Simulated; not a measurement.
**How the smearing shapes the phonons of NbRh (P4/mmm)**

Wanted: frequencies of NbRh (P4/mmm) solved wavevector by wavevector at several smearings. The first relaxation steps of the session are not shown, so no cell shown is the starting entry, unless a step says so.

Calculated with an electronic-structure code; DFT PBEsol, scalar-relativistic, plane waves, PAW; PAW set soft_1.

## 1. The cell after earlier relaxation steps

It takes space group P4/mmm (No. 123, tetragonal). The conventional cell has a = 2.827 Å, b = 2.827 Å, c = 3.834 Å, α = 90.00°, β = 90.00°, γ = 90.00°. Nb has 8 Rh at 2.77 Å and 4 Nb at 2.83 Å nearest. Rh has 8 Nb at 2.77 Å and 4 Rh at 2.83 Å nearest. Farther neighbours are not listed.

## 2. Relaxing tightly for phonons

Phonons are second derivatives about the minimum, so the remaining forces must be small: the thresholds are tightened. Earlier relaxation steps are not shown.

File input.yaml:

```yaml
crystal:
  lattice:
    - [2.8267969897, 0.0, 0.0]
    - [0.0, 2.8267969897, 0.0]
    - [0.0, 0.0, 3.8339906808]
  atoms:
    - { symbol: Nb, position: [0.0, 0.0, 0.0] }
    - { symbol: Rh, position: [0.5, 0.5, 0.5] }
kpoints:
  mp_grid: { grid: [10, 10, 8] }
hamiltonian:
  xc: pbesol
  pseudopotentials: { kind: paw, paw: { folder: soft_1 }, xc_functional: pbe }
scf:
  occupations: { method: methfessel_paxton, width: 0.2 }
output:
  forces: true
  stress: true
  eigenvalues: true
relax:
  adjacent_minimum: "off"
  f_tol: 0.001
  max_steps: 60
  cell: { stress_tol: 0.01 }
```

Command:

```sh
$ dft run input.yaml --threads 4 --pin off --max-ram 12288MiB --backend cpu --events-out ev --progress --plain --runs-dir out
```

Numbers of over 12 decimals in the logs are rounded to 6 here.

What it wrote:

```text
[the first part of the log is left out]
  E_xc         = -366.843973
  E_vxc        = -454.831784  (∫ρ·V_xc dr)
  E_paw        = -6566.839766  (= ΣΔE_a)
  E_vpaw       = -409.348082  (= ΣTr[D̂ρ^β])
  E_aug_tail   = 0.000119  (compensation charges beyond the density's cutoff)
  E_ewald      = -3801.928846
  E_core_change = 0.464910  (= ΣΔE_core)
  E_smearing   = -0.001629  (= −TS)
  E_closure    = -0.000000  (closes the sum)
  Σ components = -10835.132528   (vs F -10835.132528, Δ=0.00e0)
--- Forces (eV/Å), atoms counted from 1 ---
  atom   1  Nb     0.00000000     0.00000000     0.00000000
  atom   2  Rh    -0.00000000    -0.00000000    -0.00000000
  max |Σ_I F_I| component: 3.10e-28 eV/Å
--- Stress (GPa, compression-positive) ---
       -0.005988      -0.000000       0.000000
       -0.000000      -0.005988      -0.000000
        0.000000      -0.000000      -0.004905
  P = ⅓ Tr σ = -0.0056 GPa (-0.056 kbar)
--- Band table (eV; the first three rows and the last of 105) ---
  k-point 0: bands = ["-57.7612", "-34.1111", "-25.7546", "-25.5252", "-25.5252", "-10.2103", "-9.6622", "-9.6622", "13.5022", "15.0879", "15.5974", "18.3920", "18.3920", "19.6137", "20.0208", "21.7850", "24.8517", "24.8517", "24.9648"]
  k-point 1: bands = ["-57.7612", "-34.1119", "-25.7526", "-25.5250", "-25.5250", "-10.2249", "-9.6633", "-9.6633", "13.7306", "15.2226", "15.6884", "18.4769", "18.4769", "19.4299", "20.0433", "21.5285", "24.4027", "24.4866", "24.4866"]
  k-point 2: bands = ["-57.7611", "-34.1138", "-25.7477", "-25.5246", "-25.5246", "-10.2600", "-9.6660", "-9.6660", "14.3709", "15.5815", "15.9449", "18.7079", "18.7079", "18.9599", "20.0989", "20.7749", "23.2302", "23.6899", "23.6899"]
  k-point 104: bands = ["-57.7210", "-33.8681", "-25.7385", "-25.7385", "-25.7063", "-10.5695", "-10.5695", "-10.0549", "16.4908", "17.0343", "17.4448", "17.4448", "18.7003", "18.7003", "19.3026", "21.2622", "23.3529", "26.8082", "29.3688"]
--- Relaxed structure (3 steps of the walk, 3 accepted, 1 SCFs on fresh bases) ---
  F+E_penalty+E_count = -10835.13252831 eV   max|allowed force component| = 1.605e-28 eV/Å   (the final SCF, on the basis selected at the relaxed cell)
  cell:  # Å, volume = 30.6357 Å³
    - [2.827627, 0, 0.0]
    - [0, 2.827627, 0.0]
    - [0.0, 0.0, 3.831630]
  atoms:
    - { symbol: Nb, position: [0, 0, 0.0] }
    - { symbol: Rh, position: [0.500000, 0.500000, 0.5] }
```

Run time: 3.4 s. Hardware: 4 threads of Arm Neoverse V2, shared host; peak memory 0.37 GiB.

Little changed from the start: no atom moved by 0.005 Å and no cell edge by 0.1 %.

This step gave:

* pressure: -0.005627 GPa
* volume per atom: 15.32 Å³/atom
* metallic on mesh: yes
* gap on the k-mesh: 0 eV

The largest force is now zero by symmetry and the largest stress component 0.0060 GPa, small enough for phonons.

## 3. Wavevectors along a line: Fermi–Dirac smearing of 0.1 eV

Each wavevector is solved by itself, so no interpolation smooths a dip of the branch.

File input.yaml:

```yaml
crystal:
  lattice:
    - [2.8276267527, 0.0, 0.0]
    - [0.0, 2.8276267527, 0.0]
    - [0.0, 0.0, 3.8316301533]
  atoms:
    - { symbol: Nb, position: [0.0, 0.0, 0.0] }
    - { symbol: Rh, position: [0.5, 0.5, 0.5] }
kpoints:
  mp_grid: { grid: [20, 20, 12] }
hamiltonian:
  xc: pbesol
  pseudopotentials: { kind: paw, paw: { folder: soft_1 }, xc_functional: pbe }
scf:
  occupations: { method: fermi_dirac, width: 0.1 }
output:
  eigenvalues: true
phonons:
  method: dfpt
  qpoints: [[0, 0, 0], [0.0, 0.25, 0.0], [0.0, 0.5, 0.0]]
```

What it wrote:

```text
[...]
Crystal: 2 atoms, lattice volume = 30.636 Å³
Basis set: ecut = 420 eV, 617 PW (Γ), exchange–correlation on 40×40×54 points (8 copies of the dense FFT grid, shifted against one another)
Bands: 19, of which v1, the nominal top of the filled ones, is band 15 counted from 1 (14 counted from 0)
Symmetry: 16 space group operations
k-points: 462 of 4800
[...]
SCF iter   1: F=—  HF=-10838.373235 eV  |F-HF|=—  |Δ(HF+E_count)|=         —  Δρ=2.30e-1  dr2=2.54e1  ethr=3.10e-3  ⟨swp⟩=4.0  Hψ=34904  notcnv=0
[...]
SCF iter  11: F=-10835.153837 eV  HF=-10835.153837 eV  |F-HF|=1.82e-12  |Δ(HF+E_count)|=  1.82e-12  Δρ=2.82e-8  dr2=2.14e-13  ethr=1.00e-12  ⟨swp⟩=5.0  Hψ=33563  notcnv=0
the search or the solves at the SCF's close seem to have found levels that the self-consistency loop had missed (the run counts 5). By its estimate they hold under 1e-12 electrons; where the run keeps them, the occupations were computed again with them
SCF 1 converged in 11 iterations: F = -10835.153837 eV  dr2 = 2.14e-13
[...]
NSCF: frozen V_eff on 462 k-points
[...]
DFPT response loops at q = (0, 0, 0) (fractional): preconditioner auto → Kerker (q_TF=auto, 2.719 Å⁻¹) (partly filled bands, converged f_vac=0.000); β = 1.00, the filter's whole step (`scf.mixing.beta` (0.50) is not read by the response loops under this deck's `scf.mixing.preconditioner`; to damp them name `kerker` or `kerker_dos`, under which they read `scf.mixing.beta`, and type it under 1.00, their step now; both keys bind the ground state too); Broyden in place of MSR1
[...]
SCF converged after 11 iterations
Free energy (F): -10835.153837 eV
[...]
Internal energy: -10835.099097 eV  (E = F + TS)
E sigma→0 (E₀):  -10835.126467 eV
Entropy (-TS):   -0.054740 eV (-27.370 meV/atom)
Fermi energy:    20.641407 eV
[...]
--- Band table (eV; the first three rows and the last of 462) ---
  k-point 0: bands = [... 11 lower, 18.3867, 18.3867, 19.6179, 20.0099, 21.7830, 24.8515, 24.8515, 24.9642]
  k-point 1: bands = [... 11 lower, 18.4249, 18.4249, 19.5345, 20.0200, 21.6690, 24.6808, 24.6808, 24.6997]
  k-point 2: bands = [... 11 lower, 18.5350, 18.5350, 19.3017, 20.0481, 21.3282, 24.0351, 24.2434, 24.2434]
  k-point 461: bands = [... 11 lower, 17.4396, 18.7004, 18.7004, 19.2983, 21.2498, 23.3511, 26.8197, 29.3656]
--- Phonons (Γ-DFPT): 4 representative perturbations + reference (Σ response iterations 12) ---
  ASR residual: 8.772e-4 → 0.000e0 eV/Å²; symmetrization residual: 8.249e-6 eV/Å²
  ASR residual per site (eV/Å²): 4.42e-4 8.77e-4
  Γ frequencies (cm⁻¹): 0.00 0.00 0.00 155.75 155.75 220.73
  non-analytic LO–TO correction: not included (Born effective charges unavailable; polar crystals: no LO–TO splitting at Γ)
--- Phonons (arbitrary-q DFPT): 3 explicit q-points ---
  q = [0, 0, 0] (of the zone-centre solve; hermiticity 1.89e-6, symmetrization 6.50e-13): -0.00 -0.00 0.00 155.75 155.75 220.73
  q = [0, 0.25, 0] (6 solved perturbations on 1540 of 4800 k-point pairs; hermiticity 2.92e-6, symmetrization 3.28e-14): 54.05 89.92 140.37 149.29 171.54 198.67
[...]
sum rule: each row above includes the acoustic sum rule's correction from the zone centre's row sums; it moved no ω² by more than (1.52 cm⁻¹)²
```

Wall time 2.7 min (4 threads); peak memory 2.4 GiB.

Each wavevector solved by linear response. Table of frequency by |q| along the line:

```csv
|q| along the line (Å⁻¹),mode 1 (cm⁻¹),mode 2 (cm⁻¹),mode 3 (cm⁻¹),mode 4 (cm⁻¹),mode 5 (cm⁻¹),mode 6 (cm⁻¹)
0.000,0,0,0,156,156,221
0.555,54.0,89.9,140,149,172,199
1.111,95.7,132,152,158,199,259
```

## 4. Wavevectors along a line: Fermi–Dirac smearing of 0.25 eV

Each wavevector is solved by itself, so no interpolation smooths a dip of the branch.

input.yaml, as its differences from that of step 3:

```diff
@@ -14,3 +14,3 @@
 scf:
-  occupations: { method: fermi_dirac, width: 0.1 }
+  occupations: { method: fermi_dirac, width: 0.25 }
 output:
```

Wider smearing eases the sum over k-points of a metal but moves the result away from its zero-temperature value.

What it wrote:

```text
band count auto-derived: 21 (N_el = 30.0; filled up to band 15; 19 by the electrons, moments and atoms)
[...]
Crystal: 2 atoms, lattice volume = 30.636 Å³
Basis set: ecut = 420 eV, 617 PW (Γ), exchange–correlation on 40×40×54 points (8 copies of the dense FFT grid, shifted against one another)
Bands: 21, of which v1, the nominal top of the filled ones, is band 15 counted from 1 (14 counted from 0)
Symmetry: 16 space group operations
k-points: 462 of 4800
[...]
SCF iter   1: F=—  HF=-10838.543814 eV  |F-HF|=—  |Δ(HF+E_count)|=         —  Δρ=2.29e-1  dr2=2.55e1  ethr=3.10e-3  ⟨swp⟩=4.4  Hψ=36709  notcnv=0
[...]
SCF iter  10: F=-10835.300370 eV  HF=-10835.300370 eV  |F-HF|=3.64e-12  |Δ(HF+E_count)|=  4.73e-11  Δρ=1.14e-7  dr2=4.71e-12  ethr=1.00e-12  ⟨swp⟩=4.0  Hψ=39392  notcnv=0
[...]
SCF 1 converged in 10 iterations: F = -10835.300370 eV  dr2 = 4.71e-12
[...]
WARN: eigensolver did not converge in 37 slots of this pass, the one above among them; of largest residual over every band (k=11): 1 band(s) unlocked (lowest unlocked band 20, counted from 0; max residual 5.00e-4 eV among the unlocked bands, 5.00e-4 eV over every band); of lowest unlocked band (k=4): band 20
[...]
SCF converged after 10 iterations
Free energy (F): -10835.300370 eV
[...]
Internal energy: -10834.945956 eV  (E = F + TS)
E sigma→0 (E₀):  -10835.123163 eV
Entropy (-TS):   -0.354414 eV (-177.207 meV/atom)
Fermi energy:    20.678966 eV
[...]
--- Band table (eV; the first three rows and the last of 462) ---
  k-point 0: bands = [... 11 lower, 18.3871, 18.3871, 19.6241, 20.0027, 21.7907, 24.8638, 24.8638, 24.9663, ... 2 higher]
  k-point 1: bands = [... 11 lower, 18.4252, 18.4252, 19.5408, 20.0128, 21.6765, 24.6930, 24.6930, 24.7021, ... 2 higher]
  k-point 2: bands = [... 11 lower, 18.5351, 18.5351, 19.3082, 20.0408, 21.3348, 24.0387, 24.2551, 24.2551, ... 2 higher]
  k-point 461: bands = [... 11 lower, 17.4382, 18.7070, 18.7070, 19.2986, 21.2435, 23.3637, 26.8361, 29.3635, ... 2 higher]
[...]
ASR residual: 2.202e-3 → 0.000e0 eV/Å²; symmetrization residual: 5.165e-6 eV/Å²
  ASR residual per site (eV/Å²): 2.20e-3 1.21e-3
  Γ frequencies (cm⁻¹): 0.00 0.00 0.00 155.30 155.30 214.17
[...]
--- Phonons (arbitrary-q DFPT): 3 explicit q-points ---
[...]
```

Elapsed: 3 min, on 4 threads; peak memory 2.5 GiB.

Each wavevector solved by linear response. Frequency against |q| along the line:

```csv
|q| along the line (Å⁻¹),mode 1 (cm⁻¹),mode 2 (cm⁻¹),mode 3 (cm⁻¹),mode 4 (cm⁻¹),mode 5 (cm⁻¹),mode 6 (cm⁻¹)
0.000,0,0,0,155,155,214
0.555,53.5,89.9,148,149,174,197
1.111,92.0,127,151,158,198,254
```

Against step 3 (now smearing width 0.25 eV), the free energy moves by -73.3 meV an atom.

## 5. Phonons along a line: Fermi–Dirac smearing of 0.04 eV

The smearing blurs the Fermi surface that screens the phonons; a Fermi–Dirac width is an electronic temperature.

input.yaml, as its differences from that of step 4:

```diff
@@ -14,3 +14,3 @@
 scf:
-  occupations: { method: fermi_dirac, width: 0.25 }
+  occupations: { method: fermi_dirac, width: 0.04 }
 output:
```

Narrower smearing comes nearer the zero-temperature value but asks more of the mesh.

What it wrote:

```text
[...]
Crystal: 2 atoms, lattice volume = 30.636 Å³
Basis set: ecut = 420 eV, 617 PW (Γ), exchange–correlation on 40×40×54 points (8 copies of the dense FFT grid, shifted against one another)
Bands: 19, of which v1, the nominal top of the filled ones, is band 15 counted from 1 (14 counted from 0)
Symmetry: 16 space group operations
k-points: 462 of 4800
[...]
SCF iter   1: F=—  HF=-10838.344468 eV  |F-HF|=—  |Δ(HF+E_count)|=         —  Δρ=2.30e-1  dr2=2.54e1  ethr=3.10e-3  ⟨swp⟩=4.2  Hψ=35571  notcnv=0
[...]
SCF iter  11: F=-10835.130982 eV  HF=-10835.130982 eV  |F-HF|=1.82e-12  |Δ(HF+E_count)|=    0.00e0  Δρ=2.85e-8  dr2=2.31e-13  ethr=1.00e-12  ⟨swp⟩=5.2  Hψ=33239  notcnv=0
[...]
SCF 1 converged in 11 iterations: F = -10835.130982 eV  dr2 = 2.31e-13
[...]
SCF converged after 11 iterations
Free energy (F): -10835.130982 eV
[...]
Internal energy: -10835.122352 eV  (E = F + TS)
E sigma→0 (E₀):  -10835.126667 eV
Entropy (-TS):   -0.008630 eV (-4.315 meV/atom)
Fermi energy:    20.638196 eV
[...]
--- Band table (eV; the first three rows and the last of 462) ---
  k-point 0: bands = [... 11 lower, 18.3873, 18.3873, 19.6175, 20.0114, 21.7813, 24.8483, 24.8483, 24.9639]
  k-point 1: bands = [... 11 lower, 18.4255, 18.4255, 19.5341, 20.0216, 21.6675, 24.6776, 24.6776, 24.6992]
  k-point 2: bands = [... 11 lower, 18.5357, 18.5357, 19.3012, 20.0497, 21.3270, 24.0340, 24.2403, 24.2403]
  k-point 461: bands = [... 11 lower, 17.4408, 18.6985, 18.6985, 19.2999, 21.2525, 23.3464, 26.8167, 29.3666]
[...]
ASR residual: 2.076e-4 → 0.000e0 eV/Å²; symmetrization residual: 9.044e-6 eV/Å²
  ASR residual per site (eV/Å²): 9.98e-5 2.08e-4
  Γ frequencies (cm⁻¹): 0.00 0.00 0.00 153.69 153.69 222.07
[...]
--- Phonons (arbitrary-q DFPT): 3 explicit q-points ---
[...]
```

It took 2.7 min on 4 threads; peak memory 2.4 GiB.

Each wavevector solved by linear response. Frequency against |q| along the line:

```csv
|q| along the line (Å⁻¹),mode 1 (cm⁻¹),mode 2 (cm⁻¹),mode 3 (cm⁻¹),mode 4 (cm⁻¹),mode 5 (cm⁻¹),mode 6 (cm⁻¹)
0.000,0,0,0,154,154,222
0.555,53.3,89.4,139,148,171,198
1.111,93.0,133,152,157,201,261
```

Against step 3 (now smearing width 0.04 eV), the free energy moves by +11.4 meV an atom.

## 6. Wavevectors along a line: Methfessel–Paxton smearing of 0.2 eV

Each wavevector is solved by itself, so no interpolation smooths a dip of the branch.

input.yaml, as its differences from that of step 5:

```diff
@@ -14,3 +14,3 @@
 scf:
-  occupations: { method: fermi_dirac, width: 0.04 }
+  occupations: { method: methfessel_paxton, width: 0.2 }
 output:
```

What it wrote:

```text
[...]
Crystal: 2 atoms, lattice volume = 30.636 Å³
Basis set: ecut = 420 eV, 617 PW (Γ), exchange–correlation on 40×40×54 points (8 copies of the dense FFT grid, shifted against one another)
Bands: 19, of which v1, the nominal top of the filled ones, is band 15 counted from 1 (14 counted from 0)
Symmetry: 16 space group operations
k-points: 462 of 4800
[...]
SCF iter   1: F=—  HF=-10838.339577 eV  |F-HF|=—  |Δ(HF+E_count)|=         —  Δρ=2.30e-1  dr2=2.54e1  ethr=3.10e-3  ⟨swp⟩=4.4  Hψ=76617  notcnv=0  defer=3
automatic band count: the SCF goes on with 23 bands, as 19 were too few: they end inside the smearing window of the response
[...]
SCF iter   2: F=—  HF=-10836.530150 eV  |F-HF|=—  |Δ(HF+E_count)|=    1.81e0  S|Δr|=    0.00e0  Δρ=1.53e-1  dr2=1.25e1  ethr=3.10e-3  ⟨swp⟩=2.5  Hψ=21497  notcnv=0  defer=1182
[...]
SCF iter  10: F=-10835.126520 eV  HF=-10835.126520 eV  |F-HF|=3.64e-12  |Δ(HF+E_count)|=  1.09e-11  S|Δr|=    0.00e0  Δρ=1.09e-7  dr2=3.08e-12  ethr=1.00e-12  ⟨swp⟩=10.1  Hψ=52026  notcnv=0
SCF 1 converged in 10 iterations: F = -10835.126520 eV  dr2 = 3.08e-12
[...]
SCF converged after 10 iterations
Stability not checked: this state was not tested for a lower state beside it, because cold or Methfessel-Paxton smearing, or corrected tetrahedra, fill the levels in a way that the test cannot read (fill_not_monotonic; see scf.lower_state_search)
Free energy (F): -10835.126520 eV
[...]
Internal energy: -10835.126927 eV  (E = F + TS)
E sigma→0 (E₀):  -10835.126622 eV
Entropy (-TS):   0.000407 eV (0.204 meV/atom)
Fermi energy:    20.638287 eV
Step filling:    the computed levels leave a gap of 0.0012 eV = 0.0 smearing widths at the electron count; against every level under it full and every level over it empty, smearing changes F+E_penalty+E_count by +0.173 meV and its σ→0 estimate by +0.071 meV
[...]
--- Band table (eV; the first three rows and the last of 462) ---
  k-point 0: bands = [... 11 lower, 18.3873, 18.3873, 19.6171, 20.0117, 21.7813, 24.8483, 24.8483, 24.9639, ... 4 higher]
  k-point 1: bands = [... 11 lower, 18.4255, 18.4255, 19.5337, 20.0219, 21.6674, 24.6777, 24.6777, 24.6992, ... 4 higher]
  k-point 2: bands = [... 11 lower, 18.5357, 18.5357, 19.3008, 20.0500, 21.3268, 24.0342, 24.2404, 24.2404, ... 4 higher]
  k-point 461: bands = [... 11 lower, 17.4408, 18.6987, 18.6987, 19.2994, 21.2527, 23.3469, 26.8160, 29.3666, ... 4 higher]
[...]
ASR residual: 9.664e-5 → 0.000e0 eV/Å²; symmetrization residual: 8.377e-6 eV/Å²
  ASR residual per site (eV/Å²): 8.36e-5 9.66e-5
  Γ frequencies (cm⁻¹): 0.00 0.00 0.00 154.45 154.45 222.27
[...]
--- Phonons (arbitrary-q DFPT): 3 explicit q-points ---
[...]
```

Run time: 2.8 min. Hardware: 4 threads; peak memory 2.6 GiB; 11 min of CPU time.

Each wavevector solved by linear response. Frequency against |q| along the line:

```csv
|q| along the line (Å⁻¹),mode 1 (cm⁻¹),mode 2 (cm⁻¹),mode 3 (cm⁻¹),mode 4 (cm⁻¹),mode 5 (cm⁻¹),mode 6 (cm⁻¹)
0.000,0,0,0,154,154,222
0.555,53.5,89.5,137,148,170,198
1.111,95.2,133,153,157,201,261
```

Against step 3 (now occupations Methfessel-Paxton and smearing width 0.2 eV), the free energy moves by +13.7 meV an atom.

## 7. The lowest branch at each setting

Table of lowest frequency by |q| along the line:

```csv
|q| along the line (Å⁻¹),"fermi dirac 0.1 eV, k 20x20x12 (cm⁻¹)","fermi dirac 0.25 eV, k 20x20x12 (cm⁻¹)","fermi dirac 0.04 eV, k 20x20x12 (cm⁻¹)","methfessel paxton 0.2 eV, k 20x20x12 (cm⁻¹)"
0.000,0,0,0,0
0.555,54.0,53.5,53.3,53.5
1.111,95.7,92.0,93.0,95.2
```

## 8. Outcome

```yaml
phonon_run_of_the_rows_without_a_label_of_their_own: PBEsol, k 20×20×12
lowest_branch_at_the_last_solved_point_fermi_dirac_0p1_ev: 95.7 cm⁻¹ at |q| = 1.11 Å⁻¹
lowest_branch_at_the_last_solved_point_fermi_dirac_0p25_ev: 92.0 cm⁻¹ at |q| = 1.11 Å⁻¹
lowest_branch_at_the_last_solved_point_fermi_dirac_0p04_ev: 93.0 cm⁻¹ at |q| = 1.11 Å⁻¹
lowest_branch_at_the_last_solved_point_methfessel_paxton_0p2_ev: 95.2 cm⁻¹ at |q| = 1.11 Å⁻¹
```

No branch softens by more than 4 % of the top frequency as the smearing narrows, so no anomaly that hangs on the smearing shows at these points. The line holds 3 wavevectors, so a narrow dip between them would be missed. Between Fermi–Dirac 0.25 eV and Fermi–Dirac 0.04 eV the largest change, with modes counted by rank of frequency, is in mode 3 at |q| = 0.555 Å⁻¹, from 148 to 139 cm⁻¹. Where branches cross, a count by rank can hide a softening. At the narrowest width the k mesh may not resolve the Fermi surface, so part of the change can be mesh noise. The PAW files were made for PBE; under other functionals the run regenerates their frozen core.

[Logs are printed without paths, hosts, clocks, repeated set-up lines and the standing remarks that a program may print on its own settings, such as how far it seeks lower states.]

[Hosts, paths, dates, database ids (printed as entryN), source tags and the programs' standing remarks are cut or masked in the printed files.]
